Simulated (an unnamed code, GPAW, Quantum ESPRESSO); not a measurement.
# Bands by layer and vacuum level of monolayer GeS2, part 5 of 8

How far below the vacuum do the levels of monolayer GeS2 lie, and where along the normal do they sit?

unnamed code, Quantum ESPRESSO 7.5 and GPAW 26.7.0; DFT, LDA, plane-wave PAW, default files, scalar-relativistic (the session's first sound run).

So far, gap on the k-mesh (eV): step 2 (the crystal that the slab is cut from) 0.898.

## (6) The same cell in Quantum ESPRESSO

This step: DFT, LDA, plane waves, ultrasoft GBRV pseudopotentials, scalar-relativistic (Quantum ESPRESSO 7.5).

The main run's cell is run in Quantum ESPRESSO, with other potentials, to see which digits hang on the program.

Contents of scf.in:

```
&control
  calculation = 'scf'
  prefix = 'pes'
  outdir = './tmp'
  pseudo_dir = './pp'
  tprnfor = .true.
/
&system
  ibrav = 0
  nat = 3
  ntyp = 2
  ecutwfc = 40.0
  ecutrho = 200.0
  occupations = 'smearing'
  nbnd = 21
  smearing = 'fd'
  degauss = 0.00147
/
&electrons
  conv_thr = 1.8e-08
  mixing_beta = 0.3
  electron_maxstep = 120
  mixing_mode = 'local-TF'
/
ATOMIC_SPECIES
S 32.0600 s_lda_v1.4.uspp.F.UPF
Ge 72.6300 ge_lda_v1.4.uspp.F.UPF
CELL_PARAMETERS angstrom
 3.393796370 0.000000000 -0.000000000
 0.000000000 3.393796370 0.000000000
 -0.000000000 0.000000000 17.809971535
ATOMIC_POSITIONS crystal
S 0.500000000 0.000000000 0.579610385
Ge 0.000000000 0.000000000 0.500000000
S -0.000000000 0.500000000 0.420389615
K_POINTS automatic
8 8 1 0 0 0
```

Command:

```bash
$ OMP_NUM_THREADS=1 mpirun -n 4 pw.x -nk 4 -in scf.in > scf.out
```

Log:

```text
Program PWSCF v.7.5 starts

     This program is part of the open-source Quantum ESPRESSO suite
     for quantum simulation of materials; please cite
         "P. Giannozzi et al., J. Phys.:Condens. Matter 21 395502 (2009);
         "P. Giannozzi et al., J. Phys.:Condens. Matter 29 465901 (2017);
         "P. Giannozzi et al., J. Chem. Phys. 152 154105 (2020);
          URL
     in publications or presentations arising from this work. More details at

     Parallel version (MPI & OpenMP), running on       4 processor cores
     Number of MPI processes:                 4
     Threads/MPI process:                     1

     MPI processes distributed on     1 nodes
     531476 MiB available memory on the printing compute node when the environment starts

     Current dimensions of program PWSCF are:
     Max number of different atomic species (ntypx) = 10
     Max number of k-points (npk) =  40000
     Max angular momentum in pseudopotentials (lmaxx) =  4
     Message from routine setup:
     using ibrav=0 with symmetry is DISCOURAGED, use correct ibrav instead

     K-points division:     npool     =       4
     Subspace diagonalization in iterative solution of the eigenvalue problem:
     a serial algorithm will be used

     G-vector sticks info
     --------------------
     sticks:   dense  smooth     PW     G-vecs:    dense   smooth      PW
     Sum         665     517    161                66279    47155    8003

     Using Slab Decomposition

     bravais-lattice index     =            0
     lattice parameter (alat)  =       6.4133  a.u.
     unit-cell volume          =    1384.3037 (a.u.)^3
     number of atoms/cell      =            3
     number of atomic types    =            2
     number of electrons       =        26.00
     number of Kohn-Sham states=           21
     kinetic-energy cutoff     =      40.0000  Ry
     charge density cutoff     =     200.0000  Ry
     scf convergence threshold =      1.8E-08
     mixing beta               =       0.3000
     number of iterations used =            8  local-TF  mixing
     Exchange-correlation=  SLA  PZ   NOGX NOGC
                           (   1   1   0   0   0   0   0)

     celldm(1)=   6.413346  celldm(2)=   0.000000  celldm(3)=   0.000000
     celldm(4)=   0.000000  celldm(5)=   0.000000  celldm(6)=   0.000000

     crystal axes: (cart. coord. in units of alat)
               a(1) = (   1.000000   0.000000  -0.000000 )
               a(2) = (   0.000000   1.000000   0.000000 )
               a(3) = (  -0.000000   0.000000   5.247802 )

     reciprocal axes: (cart. coord. in units 2 pi/alat)
               b(1) = (  1.000000 -0.000000  0.000000 )
               b(2) = ( -0.000000  1.000000 -0.000000 )
               b(3) = (  0.000000 -0.000000  0.190556 )

     PseudoPot. # 1 for S  read from file:
     ./pp/s_lda_v1.4.uspp.F.UPF
     Pseudo is Ultrasoft + core correction, Zval =  6.0
     Generated by new atomic code, or converted to UPF format
     Using radial grid of  907 points,  6 beta functions with:
                l(1) =   0
                l(2) =   0
                l(3) =   1
                l(4) =   1
                l(5) =   2
                l(6) =   2
     Q(r) pseudized with  8 coefficients,  rinner =    1.300   1.300   1.300
                                                       1.300   1.300

     PseudoPot. # 2 for Ge read from file:
     ./pp/ge_lda_v1.4.uspp.F.UPF
     Pseudo is Ultrasoft + core correction, Zval = 14.0
     Generated by new atomic code, or converted to UPF format
     Using radial grid of  873 points,  6 beta functions with:
                l(1) =   0
                l(2) =   0
                l(3) =   1
                l(4) =   1
                l(5) =   2
                l(6) =   2
     Q(r) pseudized with  8 coefficients,  rinner =    1.400   1.400   1.400
                                                       1.400   1.400

     atomic species   valence    mass     pseudopotential
     S                 6.00    32.06000     S ( 1.00)
     Ge               14.00    72.63000     Ge( 1.00)

      8 Sym. Ops. (no inversion) found

   Cartesian axes

     site n.     atom                  positions (alat units)
         1        S      tau(   1) = (   0.5000000   0.0000000   3.0416806  )
         2        Ge     tau(   2) = (   0.0000000   0.0000000   2.6239010  )
         3        S      tau(   3) = (   0.0000000   0.5000000   2.2061215  )

     number of k points=    15  Fermi-Dirac smearing, width (Ry)=  0.0015
                       cart. coord. in units 2pi/alat
        k(    1) = (   0.0000000   0.0000000   0.0000000), wk =   0.0312500
        k(    2) = (   0.0000000   0.1250000   0.0000000), wk =   0.1250000
        k(    3) = (   0.0000000   0.2500000   0.0000000), wk =   0.1250000
        k(    4) = (   0.0000000   0.3750000   0.0000000), wk =   0.1250000
        k(    5) = (   0.0000000  -0.5000000   0.0000000), wk =   0.0625000
        k(    6) = (   0.1250000   0.1250000   0.0000000), wk =   0.1250000
        k(    7) = (   0.1250000   0.2500000   0.0000000), wk =   0.2500000
        k(    8) = (   0.1250000   0.3750000   0.0000000), wk =   0.2500000
        k(    9) = (   0.1250000  -0.5000000   0.0000000), wk =   0.1250000
        k(   10) = (   0.2500000   0.2500000   0.0000000), wk =   0.1250000
        k(   11) = (   0.2500000   0.3750000   0.0000000), wk =   0.2500000
        k(   12) = (   0.2500000  -0.5000000   0.0000000), wk =   0.1250000
        k(   13) = (   0.3750000   0.3750000   0.0000000), wk =   0.1250000
        k(   14) = (   0.3750000  -0.5000000   0.0000000), wk =   0.1250000
        k(   15) = (  -0.5000000  -0.5000000   0.0000000), wk =   0.0312500

     Dense  grid:    66279 G-vectors     FFT dimensions: (  30,  30, 160)

     Smooth grid:    47155 G-vectors     FFT dimensions: (  25,  25, 135)

     Initial potential from superposition of free atoms

     starting charge      25.9992, renormalised to      26.0000

     negative rho (up, down):  1.738E-04 0.000E+00
     Starting wfcs are   17 randomized atomic wfcs +    4 random wfcs

     Self-consistent Calculation

     iteration #  1     ecut=    40.00 Ry     beta= 0.30
     Davidson diagonalization with overlap
     ethr =  1.00E-02,  avg # of iterations =  8.9

     Threshold (ethr) on eigenvalues was too large:
     Diagonalizing with lowered threshold

[...]
Davidson diagonalization with overlap
     ethr =  4.04E-06,  avg # of iterations =  6.0

     total energy              =    -261.31383910 Ry
     estimated scf accuracy    <       0.00028346 Ry

     iteration #  6     ecut=    40.00 Ry     beta= 0.30
     Davidson diagonalization with overlap
     ethr =  1.09E-06,  avg # of iterations =  2.2

     total energy              =    -261.31380708 Ry
     estimated scf accuracy    <       0.00021421 Ry

     iteration #  7     ecut=    40.00 Ry     beta= 0.30
     Davidson diagonalization with overlap
     ethr =  8.24E-07,  avg # of iterations =  6.5

     total energy              =    -261.31382981 Ry
     estimated scf accuracy    <       0.00006646 Ry

     iteration #  8     ecut=    40.00 Ry     beta= 0.30
     Davidson diagonalization with overlap
     ethr =  2.56E-07,  avg # of iterations =  1.8

     negative rho (up, down):  1.649E-04 0.000E+00

     total energy              =    -261.31384195 Ry
     estimated scf accuracy    <       0.00006763 Ry

     iteration #  9     ecut=    40.00 Ry     beta= 0.30
     Davidson diagonalization with overlap
     ethr =  2.56E-07,  avg # of iterations =  6.9

     negative rho (up, down):  6.322E-05 0.000E+00

     total energy              =    -261.31386277 Ry
     estimated scf accuracy    <       0.00001218 Ry

     iteration # 10     ecut=    40.00 Ry     beta= 0.30
     Davidson diagonalization with overlap
     ethr =  4.68E-08,  avg # of iterations =  3.1

     negative rho (up, down):  3.791E-05 0.000E+00

     total energy              =    -261.31387127 Ry
     estimated scf accuracy    <       0.00000292 Ry

     iteration # 11     ecut=    40.00 Ry     beta= 0.30
     Davidson diagonalization with overlap
     ethr =  1.12E-08,  avg # of iterations =  6.3

     negative rho (up, down):  2.716E-05 0.000E+00

     total energy              =    -261.31387234 Ry
     estimated scf accuracy    <       0.00000095 Ry

     iteration # 12     ecut=    40.00 Ry     beta= 0.30
     Davidson diagonalization with overlap
     ethr =  3.64E-09,  avg # of iterations =  2.1

     negative rho (up, down):  4.574E-05 0.000E+00

     total energy              =    -261.31387252 Ry
     estimated scf accuracy    <       0.00000007 Ry

     iteration # 13     ecut=    40.00 Ry     beta= 0.30
     Davidson diagonalization with overlap
     ethr =  2.82E-10,  avg # of iterations =  4.1

     negative rho (up, down):  4.657E-05 0.000E+00

     End of self-consistent calculation

          k = 0.0000 0.0000 0.0000 (  5971 PWs)   bands (ev):

   -27.3297 -27.3076 -27.3076 -27.2811 -27.2346 -17.2639 -15.0259  -8.4154
    -5.2047  -5.2047  -4.4693  -2.4571  -2.4571  -0.5107  -0.1198   2.8455
     3.2950   3.6527   3.8926   3.8926   4.7375

          k = 0.0000 0.1250 0.0000 (  5929 PWs)   bands (ev):

   -27.3270 -27.3095 -27.3074 -27.2797 -27.2360 -17.1225 -14.9590  -8.5166
    -6.0346  -5.1260  -4.4702  -3.0157  -2.3957  -0.2827   0.8821   2.8447
     3.2305   3.8182   3.8612   4.0078   4.9432

          k = 0.0000 0.2500 0.0000 (  5921 PWs)   bands (ev):

   -27.3257 -27.3095 -27.3069 -27.2753 -27.2392 -16.7274 -14.8055  -9.1715
    -6.8085  -4.9251  -4.8776  -3.7094  -2.2373  -0.1511   1.8010   2.8459
     3.5502   3.9712   4.4287   4.9268   5.3322

          k = 0.0000 0.3750 0.0000 (  5929 PWs)   bands (ev):

   -27.3307 -27.3065 -27.3051 -27.2692 -27.2424 -16.2012 -14.7011 -10.1794
    -6.9415  -5.3697  -4.7058  -4.0771  -2.0605  -0.2292   1.8381   3.1499
     3.1634   4.5805   5.3250   5.5335   5.7126

          k = 0.0000-0.5000 0.0000 (  5900 PWs)   bands (ev):

   -27.3333 -27.3063 -27.3033 -27.2661 -27.2438 -15.9006 -14.7108 -10.6231
    -7.0164  -5.4034  -4.6085  -4.3047  -1.9802  -0.2965   2.2152   2.6955
     2.9473   5.2976   5.4753   6.2359   6.5519

          k = 0.1250 0.1250 0.0000 (  5941 PWs)   bands (ev):

   -27.3247 -27.3112 -27.3065 -27.2785 -27.2374 -16.9802 -14.8926  -8.6012
    -6.0835  -5.8180  -4.4851  -3.0955  -2.7987   0.5331   1.3001   2.8176
     3.0087   3.6445   4.1597   4.3027   5.2312

          k = 0.1250 0.2500 0.0000 (  5933 PWs)   bands (ev):

   -27.3248 -27.3133 -27.3021 -27.2747 -27.2407 -16.5817 -14.7396  -9.1945
    -6.7964  -5.7050  -4.8617  -3.7339  -2.7240   0.7013   2.0139   2.7899
     3.1039   4.2318   4.6420   5.1464   5.6536

          k = 0.1250 0.3750 0.0000 (  5926 PWs)   bands (ev):

   -27.3303 -27.3125 -27.2970 -27.2688 -27.2440 -16.0485 -14.6345 -10.1758
    -6.8679  -5.6798  -5.2123  -4.1008  -2.5573   0.3688   2.2022   2.4585
     3.4108   4.7634   5.2097   5.6672   5.9467

          k = 0.1250-0.5000 0.0000 (  5918 PWs)   bands (ev):

[...]
2.9301   4.7213   5.7339   6.5486   6.5559

          k = 0.2500 0.2500 0.0000 (  5919 PWs)   bands (ev):

[...]
4.3459   4.7326   4.9304   5.3176   5.9105

          k = 0.2500 0.3750 0.0000 (  5912 PWs)   bands (ev):

[...]
4.4726   4.7812   5.4102   5.8107   6.5731

          k = 0.2500-0.5000 0.0000 (  5902 PWs)   bands (ev):

   -27.3323 -27.3206 -27.2811 -27.2649 -27.2494 -15.2810 -14.4794 -10.7660
    -6.9852  -6.4908  -5.2407  -4.4402  -3.3858   0.1777   1.5676   2.0370
     4.2023   4.6374   5.9506   6.7068   6.9797

          k = 0.3750 0.3750 0.0000 (  5875 PWs)   bands (ev):

   -27.3292 -27.3279 -27.2708 -27.2668 -27.2518 -15.0157 -14.3145 -10.9153
    -7.5921  -5.9343  -5.4408  -4.7401  -3.7558  -0.0778   1.3468   1.5047
     4.3881   4.6709   6.5390   6.6851   7.5019

          k = 0.3750-0.5000 0.0000 (  5850 PWs)   bands (ev):

   -27.3316 -27.3282 -27.2680 -27.2640 -27.2534 -14.6300 -14.2998 -11.3286
    -7.5830  -5.9481  -5.3978  -4.9093  -3.9168  -0.2091   1.1475   1.1834
     4.2462   4.8968   6.4835   7.2746   7.9711

          k =-0.5000-0.5000 0.0000 (  5820 PWs)   bands (ev):

   -27.3313 -27.3313 -27.2645 -27.2617 -27.2550 -14.2208 -14.2208 -11.7859
    -7.6447  -5.5295  -5.5295  -5.2953  -4.1102  -0.2606   0.8497   0.8497
     4.2289   5.1553   6.7292   6.7292   7.7794

     the Fermi energy is    -1.3129 ev

!    total energy              =    -261.31387256 Ry
     estimated scf accuracy    <          7.6E-09 Ry
     smearing contrib. (-TS)   =      -0.00000000 Ry
     internal energy E=F+TS    =    -261.31387256 Ry

     The total energy is F=E-TS. E is the sum of the following terms:
     one-electron contribution =    -867.80491684 Ry
     hartree contribution      =     443.73793433 Ry
     xc contribution           =     -74.11161904 Ry
     ewald contribution        =     236.86472900 Ry

     convergence has been achieved in  13 iterations

     negative rho (up, down):  4.657E-05 0.000E+00

     Forces acting on atoms (cartesian axes, Ry/au):

     atom    1 type  1   force =     0.00000000    0.00000000    0.00335550
     atom    2 type  2   force =     0.00000000    0.00000000    0.00000000
     atom    3 type  1   force =     0.00000000    0.00000000   -0.00335550

     Total force =     0.004745     Total SCF correction =     0.000207

     XML data file, charge density, pseudopotentials, collected wavefunctions

     Called by init_run:

     Called by electrons:

     Called by c_bands:

     Called by *egterg:

     Called by h_psi:

     General routines

     Parallel routines

=------------------------------------------------------------------------------=
   JOB DONE.
=------------------------------------------------------------------------------=
```

This step gave:

- free energy: -3555.3564 eV
- Fermi energy: -1.313 eV
- gap on the k-mesh: 1.469 eV

## (7) Quantum ESPRESSO: planar potential

pp.x writes the bare plus Hartree potential and average.x takes its planar mean, whose flat part in the vacuum is the vacuum level.

Contents of pp.in:

```
&inputpp
  prefix = 'pes'
  outdir = './tmp'
  filplot = 'v.dat'
  plot_num = 11
/
```

Contents of average.in:

```
1
v.dat
1.0
400
3
3.779
```

Command:

```bash
$ OMP_NUM_THREADS=1 pp.x -in pp.in > pp.out
$ OMP_NUM_THREADS=1 average.x < average.in > average.out
```

Log:

```text
[banner, memory and clock lines left out]
Program POST-PROC v.7.5 starts

          URL

     ./tmp/pes.save/

     IMPORTANT: XC functional enforced from input :
     Exchange-correlation= PZ
                           (   1   1   0   0   0   0   0)
     Any further DFT definition will be discarded
     Please, verify this is what you really want

     G-vector sticks info

     negative rho (up, down):  4.657E-05 0.000E+00

     Calling punch_plot, plot_num =  11
     Writing data to file  v.dat
     Message from routine chdens:
     namelist plot not found or invalid, exiting
```

Numbers from this step:

* ionisation potential, upper face: 5.607 eV
* upper vacuum level less the lowest empty level (Kohn–Sham affinity): 4.138 eV
* ionisation potential, lower face: 5.607 eV

From the valence-band maximum. Table of planar mean, electrostatic potential by z:

| z (Å) | planar mean, electrostatic potential (eV) |
| --- | --- |
| 0.0 | 5.61 |
| 0.5 | 5.61 |
| 1.0 | 5.61 |
| 1.5 | 5.61 |
| 2.0 | 5.61 |
| 2.5 | 5.61 |
| 3.0 | 5.61 |
| 3.5 | 5.61 |
| 4.0 | 5.61 |
| 4.5 | 5.60 |
| 5.0 | 5.59 |
| 5.5 | 5.54 |
| 6.0 | 5.27 |
| 6.5 | 3.92 |
| 7.0 | -2.19 |
| 7.5 | -9.24 |
| 8.0 | -4.86 |
| 8.5 | -5.94 |
| 9.0 | -7.20 |
| 9.5 | -4.57 |
| 10.0 | -7.14 |
| 10.5 | -7.85 |
| 11.0 | 1.14 |
| 11.5 | 4.69 |
| 12.0 | 5.43 |
| 12.5 | 5.57 |
| 13.0 | 5.60 |
| 13.5 | 5.61 |
| 14.0 | 5.61 |
| 14.5 | 5.61 |
| 15.0 | 5.61 |
| 15.5 | 5.61 |
| 16.0 | 5.61 |
| 16.5 | 5.61 |
| 17.0 | 5.61 |
| 17.5 | 5.61 |

(Part 5 of 8 ends here.)

[Logs are printed without paths, hosts, clocks, repeated set-up lines and the standing remarks that a program may print on its own settings, such as how far it seeks lower states.]

[Hosts, paths, dates, database ids (printed as entryN), source tags and the programs' standing remarks are cut or masked in the printed files.]

[Maps of the electrostatic potential energy from the unnamed code leave out the sawtooth potential of an applied field or a dipole correction, so their vacuum need not be flat; work functions include it.]
